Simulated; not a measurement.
# LiHg (Pm-3m): relaxing the cell for a phonon run

Aim: bring LiHg (Pm-3m) to small forces and stress, as phonons need.

Method: DFT PBEsol, scalar-relativistic, plane waves, PAW; PAW set soft_1.

Most raw output is cut from this account.

The database entry behind the starting cell differs from later determinations by our own check (0.1 to 0.3 % short, probably kX units), so it need not match the best structure at ambient conditions.

## 1. Set-up

Symmetry: Pm-3m, No. 221, cubic system. The conventional cell has a = 3.287 Å, b = 3.287 Å, c = 3.287 Å, α = 90.00°, β = 90.00°, γ = 90.00°. Nearest to Li lie 8 Hg at 2.85 Å. Nearest to Hg lie 8 Li at 2.85 Å. Farther neighbours are not listed.

As a file:

```cif
data_structure
_symmetry_space_group_name_H-M 'P 1'
_symmetry_Int_Tables_number 1
_cell_length_a 3.2870
_cell_length_b 3.2870
_cell_length_c 3.2870
_cell_angle_alpha 90.000
_cell_angle_beta 90.000
_cell_angle_gamma 90.000
_cell_volume 35.51
loop_
_atom_site_label
_atom_site_type_symbol
_atom_site_fract_x
_atom_site_fract_y
_atom_site_fract_z
_atom_site_occupancy
Li1 Li 0.00000 0.00000 0.00000 1
Hg2 Hg 0.50000 0.50000 0.50000 1
```

## 2. A coarse first look

First a cheap look: the gap decides the mesh and the occupations, the pressure tells how far the cell has to move.

File input.yaml:

```yaml
crystal:
  lattice:
    - [3.287, 0.0, 0.0]
    - [0.0, 3.287, 0.0]
    - [0.0, 0.0, 3.287]
  atoms:
    - { symbol: Li, position: [0.0, 0.0, 0.0] }
    - { symbol: Hg, position: [0.5, 0.5, 0.5] }
kpoints:
  mp_grid: { grid: [6, 6, 6] }
hamiltonian:
  xc: pbesol
  pseudopotentials: { kind: paw, paw: { folder: soft_1 }, xc_functional: pbe }
scf:
  occupations: { method: gaussian, width: 0.1 }
output:
  forces: true
  stress: true
  eigenvalues: true
```

Run with:

```sh
dft run input.yaml --threads 4 --pin off --max-ram 10240MiB --backend cpu --events-out ev --progress --plain --runs-dir out
```

It took 0.37 s on 4 threads of Arm Neoverse V2, shared host; peak memory 0.28 GiB; 0.89 s of CPU time.

Numbers from this step:

| Quantity | Value |
| --- | --- |
| pressure | -0.4057 GPa |
| volume per atom | 17.76 Å³ |
| gap on the k-mesh | 0 eV |

The coarse mesh shows no gap and a pressure of -0.4 GPa.

## 3. Bringing the structure to rest

Harmonic phonons are second derivatives at a point where the forces vanish, and they are wanted at zero stress, so atoms and cell are relaxed first.

input.yaml, the sections that differ from step 2:

```yaml
kpoints:
  mp_grid: { grid: [12, 12, 12] }
output:
  forces: true
  stress: true
  eigenvalues: true
  write_density: true
  write_potential: true
  elf: true
  volumetric_format: npy
relax:
  adjacent_minimum: "off"
  f_tol: 0.005
  max_steps: 80
  cell: { stress_tol: 0.05 }
# crystal, hamiltonian, scf: as in step 2
```

The job ended after 2.8 s (4 threads; peak memory 0.35 GiB; 9.6 s of CPU time).

The steps of the relaxation:

| step | energy less that of the first step (eV) | largest force component (eV/Å) | pressure (GPa) | volume (Å³) |
| --- | --- | --- | --- | --- |
| 1 | 0.0000 | 0.0000 | -1.01 | 35.51 |
| 2 | -0.0029 | 0.0000 | 0.41 | 34.23 |
| 3 | -0.0032 | 0.0000 | -0.02 | 34.59 |
| 4* | -0.0030 | 0.0000 | -0.02 | 34.59 |

Relaxation steps marked * repeat the geometry before them on a plane-wave basis chosen anew for their cell, so energy and pressure can jump there.

Forces are held to the 48 operations that the run works with; a distortion that breaks them can't arise in this run.

| conventional cell, symmetrised | before | after | change |
| --- | --- | --- | --- |
| a (Å) | 3.287 | 3.258 | -0.9 % |
| b (Å) | 3.287 | 3.258 | -0.9 % |
| c (Å) | 3.287 | 3.258 | -0.9 % |
| volume (Å³/atom) | 17.76 | 17.30 | -2.6 % |

Final coordinates:

```cif
data_structure
_symmetry_space_group_name_H-M 'P 1'
_symmetry_Int_Tables_number 1
_cell_length_a 3.2583
_cell_length_b 3.2583
_cell_length_c 3.2583
_cell_angle_alpha 90.000
_cell_angle_beta 90.000
_cell_angle_gamma 90.000
_cell_volume 34.59
loop_
_atom_site_label
_atom_site_type_symbol
_atom_site_fract_x
_atom_site_fract_y
_atom_site_fract_z
_atom_site_occupancy
Li1 Li 0.00000 0.00000 0.00000 1
Hg2 Hg 0.50000 0.50000 0.50000 1
```

This step gave:

* pressure: -0.02201 GPa
* volume per atom: 17.30 Å³

Valence density in the ac plane at fractional y = 0.000, with atoms of Li within 0.2 Å of it. It is the smooth field of the valence electrons, not physical close to the nuclei.

Ten steps, logarithmic in the rise over the least value, from '0' (0.1 e/Å³) to '9' (9.8 e/Å³):
```
98620000000000268
76400000000000046
32000000000000002
00000000000000000
00000000110000000
00000011111100000
00000011111100000
00000111111110000
00000111111110000
00000011111100000
00000011111100000
00000000110000000
00000000000000000
32000000000000002
76400000000000046
98620000000000268
99730000000000379
```
Columns run along a (3.3 Å), rows up along c (3.3 Å). Atoms in or near the plane, at fractional coordinates: Li at (0.00, 0.00).

Electrostatic potential energy in the ac plane at fractional y = 0.000, with atoms of Li within 0.2 Å of it. With pseudopotentials it is smooth inside the atoms' cores, unlike the true potential.

Ten even steps from '_' (-21 eV) to '@' (14 eV):
```
____..==##@@@@@@@@@@@@@@@@##==..__
__..--**%%@@@@@@@@@@@@@@@@%%**--..
====**%%%%@@@@@@@@@@@@@@@@%%%%**==
####%%%%@@@@@@@@@@@@@@@@@@@@%%%%##
%%@@@@@@@@@@@@@@@@@@@@@@@@@@@@@@@@
@@@@@@@@@@@@@@@@@@@@@@@@@@@@@@@@@@
@@@@@@@@@@@@@@@@@@@@@@@@@@@@@@@@@@
@@@@@@@@@@@@@@@@@@@@@@@@@@@@@@@@@@
@@@@@@@@@@@@@@@@@@@@@@@@@@@@@@@@@@
@@@@@@@@@@@@@@@@@@@@@@@@@@@@@@@@@@
@@@@@@@@@@@@@@@@@@@@@@@@@@@@@@@@@@
%%@@@@@@@@@@@@@@@@@@@@@@@@@@@@@@@@
####%%%%@@@@@@@@@@@@@@@@@@@@%%%%##
====**%%%%@@@@@@@@@@@@@@@@%%%%**==
__..--**%%@@@@@@@@@@@@@@@@%%**--..
____..==##@@@@@@@@@@@@@@@@##==..__
______==##%%@@@@@@@@@@@@%%##==____
```
Columns run along a (3.3 Å; values clipped at the 3rd and 97th percentile), rows up along c (3.3 Å). Atoms in or near the plane, at fractional coordinates: Li at (0.00, 0.00).

ELF in the ac plane at fractional y = 0.000, with atoms of Li within 0.2 Å of it. It is the smooth field of the valence electrons, not physical close to the nuclei.

Values, 14 rows by 14 columns, each cell a mean:
```
0.92 0.79 0.29 0.04 0.06 0.15 0.19 0.20 0.19 0.13 0.05 0.05 0.38 0.86
0.53 0.33 0.08 0.04 0.10 0.19 0.22 0.22 0.22 0.17 0.08 0.03 0.10 0.38
0.07 0.04 0.04 0.08 0.17 0.22 0.23 0.23 0.23 0.21 0.15 0.07 0.03 0.05
0.04 0.05 0.09 0.16 0.22 0.24 0.23 0.23 0.23 0.23 0.21 0.15 0.08 0.05
0.11 0.13 0.18 0.22 0.24 0.23 0.23 0.22 0.23 0.23 0.23 0.21 0.17 0.13
0.17 0.19 0.22 0.23 0.23 0.23 0.22 0.22 0.22 0.23 0.23 0.23 0.22 0.19
0.19 0.20 0.23 0.23 0.23 0.22 0.22 0.22 0.22 0.22 0.23 0.23 0.22 0.20
0.18 0.19 0.22 0.23 0.23 0.22 0.22 0.22 0.22 0.23 0.23 0.23 0.22 0.19
0.13 0.15 0.19 0.23 0.24 0.23 0.22 0.22 0.23 0.23 0.24 0.22 0.19 0.15
0.05 0.06 0.11 0.18 0.23 0.24 0.23 0.23 0.23 0.24 0.22 0.17 0.10 0.06
0.05 0.04 0.04 0.09 0.18 0.23 0.23 0.23 0.23 0.22 0.16 0.08 0.04 0.04
0.42 0.26 0.07 0.04 0.11 0.19 0.22 0.23 0.22 0.18 0.09 0.04 0.08 0.29
0.88 0.72 0.26 0.04 0.06 0.15 0.19 0.20 0.19 0.13 0.05 0.04 0.33 0.79
0.96 0.88 0.42 0.05 0.05 0.13 0.18 0.19 0.17 0.11 0.04 0.07 0.53 0.92
```
Columns run along a (3.3 Å), rows up along c (3.3 Å). Atoms in or near the plane, at fractional coordinates: Li at (0.00, 0.00).

In this step the volume went from 17.76 to 17.30 Å³/atom.

## 4. Tight relaxation

Phonons need a cell at rest on their own settings, so the relaxation is repeated with tight tolerances on forces and stress, using the mesh and the filling of the phonon run that follows.

input.yaml, the sections that differ from step 3:

```yaml
crystal:
  lattice:
    - [3.2582753632, 0.0, 0.0]
    - [0.0, 3.2582753632, 0.0]
    - [0.0, 0.0, 3.2582753632]
  atoms:
    - { symbol: Li, position: [0.0, 0.0, 0.0] }
    - { symbol: Hg, position: [0.5, 0.5, 0.5] }
scf:
  occupations: { method: methfessel_paxton, width: 0.2 }
output:
  forces: true
  stress: true
  eigenvalues: true
relax:
  adjacent_minimum: "off"
  f_tol: 0.001
  max_steps: 60
  cell: { stress_tol: 0.01 }
# kpoints, hamiltonian: as in step 3
```

Wall time 2 s (4 threads); peak memory 0.34 GiB; 6.7 s of CPU time.

Little changed from the start: no atom moved by 0.005 Å and no cell edge by 0.1 %.

Numbers from this step:

* pressure: 0.009329 GPa
* volume per atom: 17.28 Å³

The forces vanish by symmetry and the pressure is 0.009 GPa, within the tolerances set. The cell now holds 17.28 Å³/atom.

## 5. Outcome

* space group after relaxation (within 0.01 Å): Pm-3m
* lattice constant a: 3.257 Å
* lattice constant b: 3.257 Å
* lattice constant c: 3.257 Å
* volume per atom: 17.3 Å³

The forces vanish by symmetry and the pressure is 0.009 GPa, within the tolerances set. The cell now holds 17.28 Å³/atom. The relaxation keeps the symmetry of its start, so it says nothing on stability against lower symmetry. The runs are without spin polarisation, although the cell has an odd electron count. Spin-orbit coupling is left out, which can matter for the heavy elements here. The PAW files were made for PBE and serve the other functionals too.

[Logs are printed without paths, hosts, clocks, repeated set-up lines and the standing remarks that a program may print on its own settings, such as how far it seeks lower states.]

[Hosts, paths, dates, database ids (printed as entryN), source tags and the programs' standing remarks are cut or masked in the printed files.]
